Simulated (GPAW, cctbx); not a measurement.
# Bonding in TiO2 as X-rays see it

Question: by how much does bonding change the X-ray structure factors of TiO2, how firmly does DFT give the change, and what does a routine refinement make of it?

**Measured cell.** a = 4.59327 Å, c = 2.95892 Å, by powder XRD (“XPS Study on Calcining Mixtures of Brucite with Titania”, 2022, pmc:9100921).

The structure was built from the rutile structure type, with a starting volume within about 10 % of a database entry's, and then relaxed; it need not be the stable form. All numbers below are calculated, apart from the measured values cited.

## Step 1: Relax the structure

The density hangs on the geometry, so cell and atoms are relaxed first, with the symmetry held. The cutoff is set higher than for the density because stress converges slowly with plane waves.

Settings: GPAW 26.7.0, PBE, 900 eV, 5×3×3 k-points (along the axes of the calculation cell), Fermi–Dirac width 0.05 eV, BFGS to 0.03 eV/Å.

```text
cell
1.0
     0.000000000    0.000000000    3.035099695
     4.598635901    0.000000000    0.000000000
     0.000000000    4.598635901    0.000000000
Ti O
2 4
Direct
0.000000000 0.000000000 0.000000000
0.500000000 0.500000000 0.500000000
0.000000000 0.304000000 0.304000000
0.000000000 0.696000000 0.696000000
0.500000000 0.196000000 0.804000000
0.500000000 0.804000000 0.196000000
```

```console
$ OMP_NUM_THREADS=1 mpirun -n 4 gpaw python run.py > gpaw.log
```

```text
BFGS:    0      -52.248607        0.432036
BFGS:    1      -52.252095        0.402802
BFGS:    2      -52.268732        0.185382
BFGS:    3      -52.271657        0.175884
...
BFGS:    6      -52.282810        0.051022
BFGS:    7      -52.283452        0.046005
BFGS:    8      -52.283796        0.023641
cell  2.9722 4.6484 4.6484  90.00 90.00 90.00
volume 64.222 A^3, largest force 0.017 eV/A, largest stress 0.06 GPa
```

After 8 steps the volume has changed by +0.1 % and the energy by -0.035 eV; the largest stress left is 0.06 GPa. It took 66 s on 4 cores of Arm Neoverse V2 (shared host), peak memory 0.99 GiB.

Relaxed structure: P4_2/mnm (no. 136), a = 4.6484 Å, b = 4.6484 Å, c = 2.9722 Å, α = 90.00°, β = 90.00°, γ = 90.00°.

| atom | mult. | x | y | z |
| --- | --- | --- | --- | --- |
| Ti1 | 2 | 0 | 0 | 0 |
| O1 | 4 | 0.3048 | 0.3048 | 0 |

The relaxed a is +1.2 % from the measured value and c +0.4 %; the calculation has no thermal expansion or zero-point motion.

## Step 2: Density and charge transfer

X-rays see the whole electron density, so the PAW density is rebuilt with its core regions. Subtracting spherical free atoms from the same code cancels the cores and leaves the deformation density Δρ, the part due to bonding.

Settings: PBE, 550 eV, 6×4×4 k-points (along the axes of the calculation cell), Fermi–Dirac width 0.05 eV; primitive cell of 6 atoms.

```console
$ OMP_NUM_THREADS=1 mpirun -n 4 gpaw python run.py > gpaw.log
```

```text
|iter:   1|       0s |  -60.520573 | -0.32 |       |
|iter:   2|       1s |  -57.495303 | -1.44 | -0.78 |
|iter:   3|       2s |  -52.079868 | +0.14 | -0.85 |
...
|iter:  10|       9s |  -51.420448c| -6.63 | -3.99 |
|iter:  11|      10s |  -51.420448c| -7.22 | -4.48c|
|iter:  12|      10s |  -51.420448c| -7.56c| -4.88c|
```

```text
grid (36, 54, 54)  electrons 76.000  moved by bonding 1.821 e
deformation density beyond 0.5 A of the nuclei: max 0.264, min -0.242 e/A^3
atom        x       y       z   Voronoi charge  moment
Ti1    0.0000  0.0000  0.0000      0.503       0.00
Ti2    0.5000  0.5000  0.5000      0.503       0.00
O 3    0.0000  0.3048  0.3048     -0.251       0.00
O 4    0.0000  0.6952  0.6952     -0.251       0.00
O 5    0.5000  0.1952  0.8048     -0.251       0.00
O 6    0.5000  0.8048  0.1952     -0.251       0.00
mean inner potential of superposed free atoms 18.634 V
total magnetic moment 0.000 muB
```

Deformation density in a plane through the shortest contact of the Ti atom at the origin, in 0.01 e/Å³ (clipped at ±99); x from -1.6 to 3.6 Å, y from 2.4 down to -2.4 Å:

```text
-10   3  12  13  13  23  12  -3  -8  -6  -2  -1  -4  -9 -12  -3
  6  12  25   .   .   .   8   0  -5  -4  -3  -4 -10 -19 -23   4
-11   5  16   .   .  17   6  -2  -4  -5  -5  -8 -18   .   .   .
 -5  -2   5  13  20  15   2  -4  -4  -3  -3  -4  -7   6   .   .
  9   2  -3  -3   3   1  -8  -6  -1   4   6  11  10   0 -14 -17
 16  12  -1 -15  -7   . -16  -3  11  17   .  17  19   5  -6  -7
  .  22   9  10   .   .  14   5  18  21   .   .  13   4  -3  -5
 15  13   2 -12 -16   . -19  -5   9  16   .  20  12   2  -3  -5
  4   1  -4  -8  -3   5  -2  -3   0   7  15  18   8  -2  -4  -3
 -3  -4  -4   0  11  20  15   7   0  -5  -4   4  -7  -9  -3   3
 -4  -5  -3   4  15   .   .  17   9  -7 -21   .   .  -7   6  16
 -4  -5  -3   6  14   .   .  25  16   4   .   .   .   5  11  23
 -5  -8  -5   7  20  17  11  13   7  -6 -18  11 -10 -13   1  11
```

Atoms in or within 0.15 Å of the plane: Ti (2.2, -1.9), Ti (0.0, 0.0), Ti (3.3, 1.5), O (2.0, 0.0), O (-0.3, 1.9), O (0.3, -1.9) Å. Dots mark points within about 0.45 Å of a nucleus; large values next to them are atomic features.

O gains most (-0.25 e) and Ti loses most (+0.50 e), as electronegativity suggests. Such charges fall far short of formal ones, since overlapping free atoms already put density on their neighbours. Along the shortest contact from the Ti atom at the map's origin, Ti–O at 1.96 Å, Δρ is +0.12 e/Å³ at the midpoint and highest, +0.25, 1.38 Å from Ti (points within 0.5 Å of a nucleus left out): the build-up leans to one atom, as in a polar bond or on the flank of an anion. At the midpoints of other shortest contacts it is -0.01 (O–O, 2.57 Å) and -0.01 (Ti–Ti, 2.97 Å) e/Å³. Point values carry grid noise of about 0.01 e/Å³. The run needed 12 iterations, 16 s.

## Step 3: From the density to structure factors

The Fourier components of Δρ, added to those of the free atoms, give the static X-ray structure factors; the Mott–Bethe relation turns them into the Fourier components V of the potential that fast electrons feel.

```text
static structure factors of the conventional cell: F in electrons, V (Mott-Bethe) in volts
   h  k  l      d  |F| table  |F| free   |F| DFT   change   |V| free  |V| DFT  change %
   1  1  0  3.2869    38.067    38.002    37.954   -0.048     7.439    7.476      0.5
   1  0  1  2.5041    24.508    24.450    23.736   -0.714     3.913    4.232      8.2
   2  0  0  2.3242    14.601    14.600    13.561   -1.039     1.812    2.213     22.1
   1  1  1  2.2046    18.345    18.233    19.168    0.934     3.509    3.185     -9.2
   2  1  0  2.0788    11.864    11.797    12.392    0.595     2.268    2.084     -8.1
   2  1  1  1.7035    31.093    31.040    30.995   -0.045     4.412    4.421      0.2
   2  2  0  1.6435    35.787    35.732    35.869    0.137     5.269    5.243     -0.5
   0  0  2  1.4861    39.110    39.093    39.015   -0.078     5.817    5.830      0.2
   3  1  0  1.4700    20.197    20.198    19.934   -0.264     2.239    2.279      1.8
   2  2  1  1.4382     5.682     5.681     5.895    0.214     1.071    1.039     -3.0
   3  0  1  1.3740    34.750    34.773    34.747   -0.026     4.947    4.951      0.1
   1  1  2  1.3541    24.523    24.541    24.492   -0.049     3.024    3.031      0.2
   3  1  1  1.3176     6.148     6.158     6.153   -0.005     1.147    1.148      0.1
   3  2  0  1.2892     4.052     4.061     3.825   -0.236     0.753    0.781      3.7
```

The largest X-ray change is -1.04 e on 200, 7.1 % of |F|. For electrons V goes as (Z − F)/g², so a change of F counts against Z − F, which is small at low angle and wherever the atoms' terms cancel: |V| of 200 moves by +22.1 % (1.81 to 2.21 V) against -7.1 % in |F|. The tabulated Hartree–Fock atoms differ from the free DFT atoms by up to 0.11 e, so the choice of reference atom matters too.

## Step 4: The functional ladder

The same geometry is run with other functionals, to see whether the bonding signal is larger than the spread between approximations. Free atoms are LDA for LDA and PBE otherwise; meta-GGAs and hybrids keep PBE cores. Any other changed setting is in the row's label.

```
                run  ΔF 200 (e)  ΔF 111 (e)  ΔF 101 (e)  q(O) (e)  moved (e)   time
                PBE      -1.039      +0.934      -0.714    -0.251      1.821   16 s
                LDA      -0.989      +0.870      -0.693    -0.242      1.715   15 s
             revPBE      -1.054      +0.958      -0.720    -0.255      1.859   16 s
             r2SCAN      -1.139      +0.998      -0.802    -0.286      1.969   40 s
         PBE 300 eV      -0.791      +0.660      -0.606    -0.220      2.167  7.6 s
         PBE 750 eV      -1.042      +0.940      -0.715    -0.251      1.806   20 s
          PBE 3×2×2      -1.046      +0.942      -0.721    -0.254      1.830  7.5 s
PBE 2×1×1 (unsound)      -1.097      +0.971      -0.765    -0.272      1.908  5.9 s
```

At the base's settings ΔF(200) spans -1.139 to -0.989 e, a spread of 14 % of the PBE value; over the three listed reflections the spread is at most 15 %, so sign and size hold across the functionals. The run marked unsound (k-mesh far too coarse) misses ΔF(200) by 0.058 e. Times are from shared hosts.

## Step 5: What a spherical-atom refinement makes of it

Routine crystallography fits spherical atoms. To see the bias, intensities are simulated from tabulated atoms plus the DFT change ΔF, so that bonding alone can misfit (1964 reflections of the full sphere, merged to the counts below, to 0.5 Å, 1 % proportional noise plus counting noise, assumed isotropic U as listed, Δρ smeared by the mean U) and refined with cctbx over different ranges.

```csv
range,data,R1,GooF,U Ti1 (true 0.0081),U O1 (true 0.0107),largest shift (Å),"Δρ max, min (e/Å³)"
all data,167,0.0068,3.06,0.0081,0.0106,0.0002,"0.22, -0.22"
"low resolution, d > 0.84",41,0.0094,5.90,0.0079,0.0102,0.0000,"0.19, -0.11"
"high order, d < 0.75",114,0.0047,1.22,0.0081,0.0106,0.0002,"0.10, -0.07"
"occupancies free, d > 0.7",67,0.0072,3.24,0.0079,0.0123,0.0007,"0.17, -0.14"
```

With all data GooF is 3.06, so the misfit of spherical atoms stands above the noise; the top residual peak lies 0.54 Å from O and 1.46 Å from Ti. No U is off by more than 3 s.u. at low resolution. With Ti1 held at 1 and the scale free, the other occupancies refine to O1 1.044(0.005), on sites that are all full: they absorb part of the misfit, and only ratios to the fixed site mean anything.

## Step 6: Answer

Bonding moves 1.82 e in the primitive cell of TiO2 and changes the structure factors of the conventional cell in the table above by at most 1.04 e (200, 7.1 %). The shortest bond, Ti–O, has Δρ = +0.12 e/Å³ at its midpoint, on a slope that rises towards one atom. At the base's settings ΔF(200) spans -1.139 to -0.989 e, a spread of 14 % of the PBE value; over the three listed reflections the spread is at most 15 %, so sign and size hold across the functionals. With all data GooF is 3.06, so the misfit of spherical atoms stands above the noise. Limits: static density, frozen cores, no spin–orbit coupling; no Hubbard U on Ti.

[Outputs are excerpts: Python notices, other lines and further rows are left out; steps that failed or that the build refused (PBEsol, TPSS) are not shown.]

[Logs are printed without paths, hosts, clocks, repeated set-up lines and the standing remarks that a program may print on its own settings, such as how far it seeks lower states.]
